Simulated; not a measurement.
## Preparing Al2GaN3 (Cm) as a host crystal

Before any defect goes in: Al2GaN3 (Cm) at rest, and how it screens a charge.

Method: plane-wave PAW DFT, LDA; relaxation of the host's cell and atoms; PAW set soft_1, in the first sound run; inputs show where later runs differ.

**1. The structure**

The structure is monoclinic, space group Cm (No. 8). Conventional cell: a = 11.479 Å, b = 3.132 Å, c = 7.414 Å, α = 90.00°, β = 104.82°, γ = 90.00°. Nearest to Al lie 4 N at 1.88 to 1.91 Å. Al has 4 N at 1.89 to 1.90 Å nearest. Al has 4 N at 1.90 to 1.91 Å nearest. Nearest to Al lie 4 N at 1.90 Å. Nearest to Ga lie 4 N at 1.93 to 1.96 Å. Ga has 4 N at 1.93 to 1.96 Å nearest. Farther neighbours and most contacts between anions are not listed.

Coordinates:

```
Al Ga N
1.0
     5.73942   -1.56608    0.00000
     5.73942    1.56608    0.00000
    -1.89610    0.00000    7.16784
Al Ga N
4 2 6
Direct
  0.05590 0.05590 0.61071
  0.11107 0.11107 0.22336
  0.77707 0.77707 0.55560
  0.44594 0.44594 0.88669
  0.72265 0.72265 0.94218
  0.39043 0.39043 0.27835
  0.85257 0.85257 0.81481
  0.51866 0.51866 0.14713
  0.18176 0.18176 0.48510
  0.23521 0.23521 0.09875
  0.90496 0.90496 0.43631
  0.56843 0.56843 0.75621
```

**2. Host cell relaxation**

Lattice and positions are set free, within the symmetry that the program keeps.

File cell/input.yaml:

```yaml
crystal:
  lattice:
    - [5.739423, -1.5660794, 0.0]
    - [5.739423, 1.5660794, 0.0]
    - [-1.8961007, 0.0, 7.1678386]
  atoms:
    - { symbol: Al, position: [0.05590277, 0.05590277, 0.61071069] }
    - { symbol: Al, position: [0.11107136, 0.11107136, 0.22336119] }
    - { symbol: Al, position: [0.77706652, 0.77706652, 0.5555975] }
    - { symbol: Al, position: [0.44593661, 0.44593661, 0.88668558] }
    - { symbol: Ga, position: [0.72264731, 0.72264731, 0.9421784] }
    - { symbol: Ga, position: [0.3904286, 0.3904286, 0.27835081] }
    - { symbol: "N", position: [0.8525735, 0.8525735, 0.81480579] }
    - { symbol: "N", position: [0.51865507, 0.51865507, 0.14713316] }
    - { symbol: "N", position: [0.18175624, 0.18175624, 0.48510354] }
    - { symbol: "N", position: [0.23520772, 0.23520772, 0.09875318] }
    - { symbol: "N", position: [0.90495916, 0.90495916, 0.43631081] }
    - { symbol: "N", position: [0.56843014, 0.56843014, 0.75620836] }
basis:
  ecutwfc: 420
  xc_grid: 2
hamiltonian:
  xc: lda
  pseudopotentials: { kind: paw, paw: { folder: soft_1 }, xc_functional: pbe }
kpoints:
  mp_grid: { grid: [9, 9, 4] }
scf:
  occupations: { method: fixed }
  max_iter: 100
relax:
  f_tol: 0.005
  max_steps: 60
  cell: {}
output:
  forces: true
  stress: true
checkpoint:
  write: "../cell.run"
  compress: false
  write_wavefunctions: false
  write_every: 100000
```

Command:

```sh
$ dft run input.yaml --threads 8 --pin off --max-ram 15073MiB --backend cpu --events-out ev --progress --plain --runs-dir out
```

Numbers of over 12 decimals in the logs are rounded to 6 here.

The program printed:

```text
[... repeated set-up lines and file paths are left out, and long positions are rounded to six places ...]
Engine: dft, aarch64-unknown-linux-gnu
Pseudopotentials: kind: paw
Pseudopotential: Al, paw, valence charge 3, recommended cutoff 420 eV (normal), soft_1/Al.paw
Pseudopotential: Ga, paw, valence charge 13, recommended cutoff 420 eV (normal), soft_1/Ga.paw
Pseudopotential: N, paw, valence charge 5, recommended cutoff 420 eV (normal), soft_1/N.paw
Functional definition: SPW92
  exchange = slater_x
  correlation = pw_c
Crystal: 12 atoms, lattice volume = 128.855 Å³
Basis set: ecut = 420 eV, 2519 PW (Γ), exchange–correlation on 80×80×100 points (8 copies of the dense FFT grid, shifted against one another)
Bands: 46, of which v1, the nominal top of the filled ones, is band 34 counted from 1 (33 counted from 0)
Symmetry: 2 space group operations
Space group: Cm (ITA 8), of the structure as read, at distance tolerance 5.1e-5 Å
k-points: 95 of 324 (time reversal used)
Non-local potential: Al, projectors of the file, l = 0: 2, l = 1: 2, l = 2: 1
Non-local potential: Ga, projectors of the file, l = 0: 2, l = 1: 2, l = 2: 3, l = 3: 1
Non-local potential: N, projectors of the file, l = 0: 2, l = 1: 2, l = 2: 1
PAW form: soft (Blöchl's): semilocal exchange-correlation on the pseudo side does not see the compensation charge
PAW frozen core: Al, regenerated for the run's functional, and the local potential with it (the file was generated under x = pbe(κ = 0.804, μ = 0.219515), c = pbe(β = 0.066725))
PAW frozen core: Ga, regenerated for the run's functional, and the local potential with it (the file was generated under x = pbe(κ = 0.804, μ = 0.219515), c = pbe(β = 0.066725))
PAW frozen core: N, regenerated for the run's functional, and the local potential with it (the file was generated under x = pbe(κ = 0.804, μ = 0.219515), c = pbe(β = 0.066725))
PAW one-centre angular grid: Al, 110 points (default); XC on 64 Gauss nodes
PAW one-centre angular grid: Ga, 590 points (default); XC on 64 Gauss nodes
PAW one-centre angular grid: N, 110 points (default); XC on 64 Gauss nodes
Initial density: superposition of atomic densities (chi_scale 0.1, normalization cell, long waves kept (reshape's long-wave potential 0.28 eV rms))
Initial wavefunctions: pseudopotential atomic-orbital guess
Functional: x = slater, c = lda
SCF iter   1: F=—  HF=-11730.491523 eV  |F-HF|=—  |Δ(HF+E_count)|=         —  Δρ=1.25e-1  dr2=2.11e1  ethr=3.10e-3  ⟨swp⟩=4.7  Hψ=14572  notcnv=0  defer=851
preconditioner: auto → Resta (q_TF=auto, 2.453 Å⁻¹)  ε∞=3.8  [insulator: Δε(μ)=4.412 eV  Ē_g=16.130 eV  n_scr=30 (ndim 8)  ℏωp=27.0 eV  f_vac=0.000  ε∞_Penn≈3.8]
SCF iter   2: F=—  HF=-11724.203047 eV  |F-HF|=—  |Δ(HF+E_count)|=    6.29e0  Δρ=4.63e-2  dr2=1.70e0  ethr=3.10e-3  ⟨swp⟩=3.0  Hψ=9152  notcnv=0  defer=934
SCF iter   3: F=—  HF=-11723.654040 eV  |F-HF|=—  |Δ(HF+E_count)|=   5.49e-1  Δρ=2.08e-2  dr2=4.15e-1  ethr=2.50e-3  ⟨swp⟩=2.0  Hψ=4206  notcnv=0  defer=656
automatic band count: iteration 3 solves 43 bands in place of 46: the levels show a gap, and the empty bands left out lie too high to hold charge; the band table lists the bands solved (type scf.n_extra_bands for more)
SCF iter   4: F=—  HF=-11723.511077 eV  |F-HF|=—  |Δ(HF+E_count)|=   1.43e-1  Δρ=2.31e-3  dr2=4.84e-3  ethr=6.10e-4  ⟨swp⟩=3.0  Hψ=7209  notcnv=0  defer=665
SCF iter   5: F=—  HF=-11723.513855 eV  |F-HF|=—  |Δ(HF+E_count)|=   2.78e-3  Δρ=2.04e-3  dr2=2.88e-3  ethr=7.11e-6  ⟨swp⟩=2.9  Hψ=7380  notcnv=0  defer=665
SCF iter   6: F=—  HF=-11723.511918 eV  |F-HF|=—  |Δ(HF+E_count)|=   1.94e-3  Δρ=2.74e-4  dr2=7.65e-5  ethr=4.24e-6  ⟨swp⟩=2.0  Hψ=7241  notcnv=0  defer=665
SCF iter   7: F=—  HF=-11723.511966 eV  |F-HF|=—  |Δ(HF+E_count)|=   4.83e-5  Δρ=1.27e-4  dr2=2.12e-5  ethr=1.13e-7  ⟨swp⟩=2.0  Hψ=7319  notcnv=0  defer=526
SCF iter   8: F=—  HF=-11723.511967 eV  |F-HF|=—  |Δ(HF+E_count)|=   8.51e-7  Δρ=5.96e-5  dr2=3.78e-6  ethr=3.12e-8  ⟨swp⟩=2.0  Hψ=6912  notcnv=0  defer=529
SCF iter   9: F=—  HF=-11723.511967 eV  |F-HF|=—  |Δ(HF+E_count)|=   1.39e-7  Δρ=1.33e-5  dr2=2.50e-7  ethr=5.56e-9  ⟨swp⟩=2.0  Hψ=5654  notcnv=0  defer=531
SCF iter  10: F=-11723.511966 eV  HF=-11723.511967 eV  |F-HF|=7.54e-8  |Δ(HF+E_count)|=   4.83e-9  Δρ=8.08e-6  dr2=8.69e-8  ethr=1.47e-10  ⟨swp⟩=4.0  Hψ=13344  notcnv=0
SCF 1 converged in 10 iterations: F = -11723.511966 eV  dr2 = 8.69e-8
  greatest PAW one-centre occupation: 0.996 electrons in one spin orbital (limit 2), on the Ga atom at site 5 (counted from 0), in its partial waves of l = 2
relax step   1: F+E_penalty+E_count = -11723.51196644 eV  Δ(F+E_penalty+E_count) = +0.000e0 eV  max|allowed force component| = 2.123e-1 eV/Å  Δτ_max = 0.0000 Å  P = -4.513 GPa  Ω = 128.855 Å³  (10 SCF iters, dr2 threshold 1.00e-7 eV, accepted)
[... the SCF cycles and remarks between the steps are left out from here to the last step ...]
relax step   2: F+E_penalty+E_count = -11723.55139336 eV  Δ(F+E_penalty+E_count) = -3.943e-2 eV  max|allowed force component| = 8.158e-2 eV/Å  Δτ_max = 0.0064 Å  P = -2.044 GPa  Ω = 127.266 Å³  energy of the carried Pulay correction = +3.699e-3 eV  (6 SCF iters, dr2 threshold 1.20e-6 eV, accepted)
relax step   3: F+E_penalty+E_count = -11723.56288757 eV  Δ(F+E_penalty+E_count) = -1.149e-2 eV  max|allowed force component| = 9.859e-3 eV/Å  Δτ_max = 0.0033 Å  P = +0.074 GPa  Ω = 125.978 Å³  energy of the carried Pulay correction = +6.733e-3 eV  (5 SCF iters, dr2 threshold 1.20e-6 eV, accepted)
relax step   4: F+E_penalty+E_count = -11723.56279849 eV  Δ(F+E_penalty+E_count) = +8.908e-5 eV  max|allowed force component| = 1.208e-3 eV/Å  Δτ_max = 0.0003 Å  P = -0.002 GPa  Ω = 126.022 Å³  energy of the carried Pulay correction = +6.627e-3 eV  (4 SCF iters, dr2 threshold 1.90e-8 eV, accepted)
relax step   5: F+E_penalty+E_count = -11723.55685002 eV  Δ(F+E_penalty+E_count) = +5.948e-3 eV  max|allowed force component| = 1.239e-3 eV/Å  Δτ_max = 0.0000 Å  P = -0.085 GPa  Ω = 126.022 Å³  stress off target by 8.72e-2 GPa  SCF on the basis re-selected at this cell (its energy is not comparable with the rows above)  (6 SCF iters)
relax step   6: F+E_penalty+E_count = -11723.55698387 eV  Δ(F+E_penalty+E_count) = -1.338e-4 eV  max|allowed force component| = 4.569e-4 eV/Å  Δτ_max = 0.0001 Å  P = -0.001 GPa  Ω = 125.972 Å³  energy of the carried Pulay correction = +1.198e-4 eV  (4 SCF iters, dr2 threshold 1.90e-8 eV, accepted)
iter 1 solved again at ethr=6.25e-8 eV; its pass at ethr=3.10e-3 eV (dr2=4.25e-5 eV) is discarded
SCF iter   1: F=—  HF=-11723.556866 eV  |F-HF|=—  |Δ(HF+E_count)|=         —  Δρ=2.91e-6  dr2=5.10e-9  ethr=6.25e-8  ⟨swp⟩=3.0  Hψ=26570  notcnv=0  defer=949
eigensolver tolerance schedule: the retry pair's looser diagonalisation over-reported the residual by 8340.52 of it (diagonalisation noise at 0.20 of the residual, at the tolerance the schedule requests for it); [...]
SCF iter   2: F=—  HF=-11723.556858 eV  |F-HF|=—  |Δ(HF+E_count)|=   7.54e-6  Δρ=1.58e-6  dr2=1.74e-9  ethr=7.50e-12  ⟨swp⟩=2.4  Hψ=7113  notcnv=0  defer=847
SCF iter   3: F=—  HF=-11723.556858 eV  |F-HF|=—  |Δ(HF+E_count)|=  2.35e-10  Δρ=6.18e-7  dr2=3.76e-10  ethr=2.56e-12  ⟨swp⟩=2.9  Hψ=7281  notcnv=0  defer=847
SCF iter   4: F=-11723.556858 eV  HF=-11723.556858 eV  |F-HF|=1.46e-11  |Δ(HF+E_count)|=  1.82e-11  Δρ=1.55e-7  dr2=2.24e-11  ethr=1.00e-12  ⟨swp⟩=4.0  Hψ=13332  notcnv=0
SCF 7 converged in 4 iterations: F = -11723.556858 eV  dr2 = 2.24e-11
relax step   7: F+E_penalty+E_count = -11723.55685798 eV  Δ(F+E_penalty+E_count) = +1.259e-4 eV  max|allowed force component| = 4.454e-4 eV/Å  Δτ_max = 0.0000 Å  P = -0.002 GPa  Ω = 125.972 Å³  stress off target by 3.24e-3 GPa  SCF on the basis re-selected at this cell (its energy is not comparable with the rows above)  (4 SCF iters)
basis re-selected at this cell: Δ(F+E_penalty+E_count) = +1.259e-4 eV, ΔP = -0.001 GPa vs the last step (what re-selecting the basis moved, of the pressure what is left beyond the Pulay correction that the steps carried, after the strain that the cell walked [...]
SCF converged after 4 iterations
Free energy (F): -11723.556858 eV
Harris-Foulkes:  -11723.556858 eV  (|F-HF|=1.46e-11)
Internal energy: -11723.556858 eV  (E = F + TS)
E sigma→0 (E₀):  -11723.556858 eV
Fermi energy:    8.018718 eV
--- Per-component energies (eV) ---
  E_band       = 23.791103
  E_kinetic    = 1111.385462
  E_local      = -4744.477171  (includes V_loc(G=0)·N_el)
  E_nonlocal   = 83.476423
  E_hartree    = 2623.486620
  E_xc         = -636.412439
  E_vxc        = -690.534063  (∫ρ·V_xc dr)
  E_paw        = -6337.792594  (= ΣΔE_a)
  E_vpaw       = -983.037390  (= ΣTr[D̂ρ^β])
  E_aug_tail   = 0.004490  (compensation charges beyond the density's cutoff)
  E_ewald      = -3827.387743
  E_core_change = 4.160093  (= ΣΔE_core)
  E_smearing   = -0.000000  (= −TS)
  E_closure    = -0.000000  (closes the sum)
  Σ components = -11723.556858   (vs F -11723.556858, Δ=0.00e0)
--- Forces (eV/Å), atoms counted from 1 ---
  atom   1  Al     0.00000390     0.00000000     0.00011576
  atom   2  Al    -0.00022800     0.00000000     0.00033471
  atom   3  Al    -0.00033388     0.00000000     0.00007731
  atom   4  Al    -0.00039325     0.00000000     0.00031913
  atom   5  Ga    -0.00005401     0.00000000     0.00028272
  atom   6  Ga    -0.00001018     0.00000000     0.00007441
  atom   7  N      0.00017508     0.00000000     0.00015273
  atom   8  N      0.00001286     0.00000000    -0.00014208
  atom   9  N      0.00005374     0.00000000    -0.00029222
  atom  10  N      0.00024892     0.00000000    -0.00035094
  atom  11  N      0.00019850     0.00000000    -0.00044536
  atom  12  N      0.00032736     0.00000000    -0.00012587
  max |Σ_I F_I| component: 1.04e-6 eV/Å
--- Stress (GPa, compression-positive) ---
       -0.000035       0.000000      -0.002065
        0.000000      -0.002908       0.000000
       -0.002062       0.000000      -0.001914
  P = ⅓ Tr σ = -0.0016 GPa (-0.016 kbar)
--- Relaxed structure (5 steps of the walk, 5 accepted, 2 SCFs on fresh bases) ---
  F+E_penalty+E_count = -11723.55685798 eV   max|allowed force component| = 4.454e-4 eV/Å   (the final SCF, on the basis selected at the relaxed cell)
  cell:  # Å, volume = 125.9717 Å³
    - [5.695015, -1.554571, 0.000369074]
    - [5.695015, 1.554571, 0.000369074]
    - [-1.880969, 8.469087724307135e-18, 7.114269]
  atoms:
    - { symbol: Al, position: [0.055784, 0.055784, 0.610781] }
    - { symbol: Al, position: [0.111097, 0.111097, 0.223244] }
    - { symbol: Al, position: [0.776890, 0.776890, 0.555459] }
    - { symbol: Al, position: [0.445932, 0.445932, 0.887014] }
    - { symbol: Ga, position: [0.722954, 0.722954, 0.942425] }
    - { symbol: Ga, position: [0.390347, 0.390347, 0.278148] }
    - { symbol: N, position: [0.852266, 0.852266, 0.815104] }
    - { symbol: N, position: [0.518252, 0.518252, 0.147683] }
    - { symbol: N, position: [0.181669, 0.181669, 0.484945] }
    - { symbol: N, position: [0.235691, 0.235691, 0.098160] }
    - { symbol: N, position: [0.904662, 0.904662, 0.434997] }
    - { symbol: N, position: [0.569090, 0.569090, 0.757240] }
```

Elapsed: 27 s, on 8 threads of Arm Neoverse V2, shared host; peak memory 0.78 GiB; 3.5 min of CPU time.

Relaxation path:

```csv
step,energy less that of the first step (eV),largest force component (eV/Å),pressure (GPa),volume (Å³)
1,0.0000,0.2123,-4.51,128.85
2,-0.0394,0.0816,-2.04,127.27
3,-0.0509,0.0099,0.07,125.98
4,-0.0508,0.0012,0.00,126.02
5,-0.0449,0.0012,-0.08,126.02
6,-0.0450,0.0005,0.00,125.97
7*,-0.0449,0.0004,0.00,125.97
```

Relaxation steps marked * repeat the geometry before them on a plane-wave basis chosen anew for their cell, so energy and pressure can jump there. The log counts 2 steps on a newly chosen plane-wave basis, not all of them marked here; energy and pressure can jump at such steps.

The run keeps the 2 symmetry operations that it works with, so distortions that break them were not tested.

```csv
cell as run,before,after,change
a (Å),5.949,5.903,-0.8 %
b (Å),5.949,5.903,-0.8 %
c (Å),7.414,7.359,-0.8 %
α (°),104.28,104.27,-0.0 %
β (°),104.28,104.27,-0.0 %
γ (°),30.52,30.54,+0.0 %
volume (Å³/atom),10.74,10.50,-2.2 %
```

Final coordinates:

```xyz
12
Lattice="5.6950 -1.5546 0.0004 5.6950 1.5546 0.0004 -1.8810 0.0000 7.1143" Properties=species:S:1:pos:R:3 pbc="T T T"
Al   -0.5135    0.0000    4.3453
Al    0.8455    0.0000    1.5883
Al    7.8040    0.0000    3.9523
Al    3.4107    0.0000    6.3108
Ga    6.4618    0.0000    6.7052
Ga    3.9229    0.0000    1.9791
N     8.1741    0.0000    5.7995
N     5.6251    0.0000    1.0510
N     1.1571    0.0000    3.4502
N     2.4999    0.0000    0.6985
N     9.4859    0.0000    3.0954
N     5.0576    0.0000    5.3876
```

Numbers from this step:

```yaml
pressure: -0.001619 GPa
```

The relaxation ends with a largest force component of 4.4e-4 eV/Å and a pressure of 0.00 GPa.

[end of part 1 of 3]

[Logs are printed without paths, hosts, clocks, repeated set-up lines and the standing remarks that a program may print on its own settings, such as how far it seeks lower states.]

[Hosts, paths, dates, database ids (printed as entryN), source tags and the programs' standing remarks are cut or masked in the printed files.]

[Runs of the host that timed out are not shown.]

[For some hosts the program warned that the k-mesh of the response run may be too coarse for force constants and the static dielectric constant; such warnings are not always shown.]

[The program warned that the k-mesh of a response run behind this text may be too coarse: force constants, and the static dielectric constant and all else formed from them, are not shown converged.]
